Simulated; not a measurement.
# Direct or indirect: MgTe (F-43m)

```
CELL_PARAMETERS angstrom
0.00000 3.23200 3.23200
3.23200 0.00000 3.23200
3.23200 3.23200 0.00000
ATOMIC_POSITIONS crystal
Te 0.25000 0.25000 0.25000
Mg 0.00000 0.00000 0.00000
```

Method: PBE, independent particles, without spin-orbit coupling, line width 0.1 eV (Gaussian). The band structure gives a fundamental gap of 2.42 eV. The spectrum of vertical transitions near the edge:

| E (eV) | Im ε, E ∥ xyz |
| --- | --- |
| 1.98 | 0.00 |
| 2.10 | 0.00 |
| 2.22 | 0.00 |
| 2.34 | 0.03 |
| 2.46 | 0.25 |
| 2.58 | 0.54 |
| 2.70 | 0.73 |
| 2.82 | 0.86 |
| 2.94 | 1.00 |
| 3.06 | 1.14 |
| 3.18 | 1.29 |
| 3.30 | 1.47 |
| 3.42 | 1.71 |
| 3.54 | 2.38 |
| 3.66 | 5.09 |

Question: Is the gap direct or indirect, and about where do vertical transitions set in?

Answer: Direct: the band path has its least direct gap at the fundamental one, 2.42 eV, and the curves rise from there. Lines are broadened by 0.1 eV, which spreads the edge.

Measured cost of the runs behind these results (PBE, MgTe, 2 atoms, k-mesh 7×7×7, cutoff 420 eV), all on 4 threads of AMD EPYC (Zen 3), shared host:

| run | dense mesh | wall time |
| --- | --- | --- |
| SCF and bands | – | 4.5 s |
| SCF and optical response | 6×6×6 | 13 s |

[Logs are printed without paths, hosts, clocks, repeated set-up lines and the standing remarks that a program may print on its own settings, such as how far it seeks lower states.]
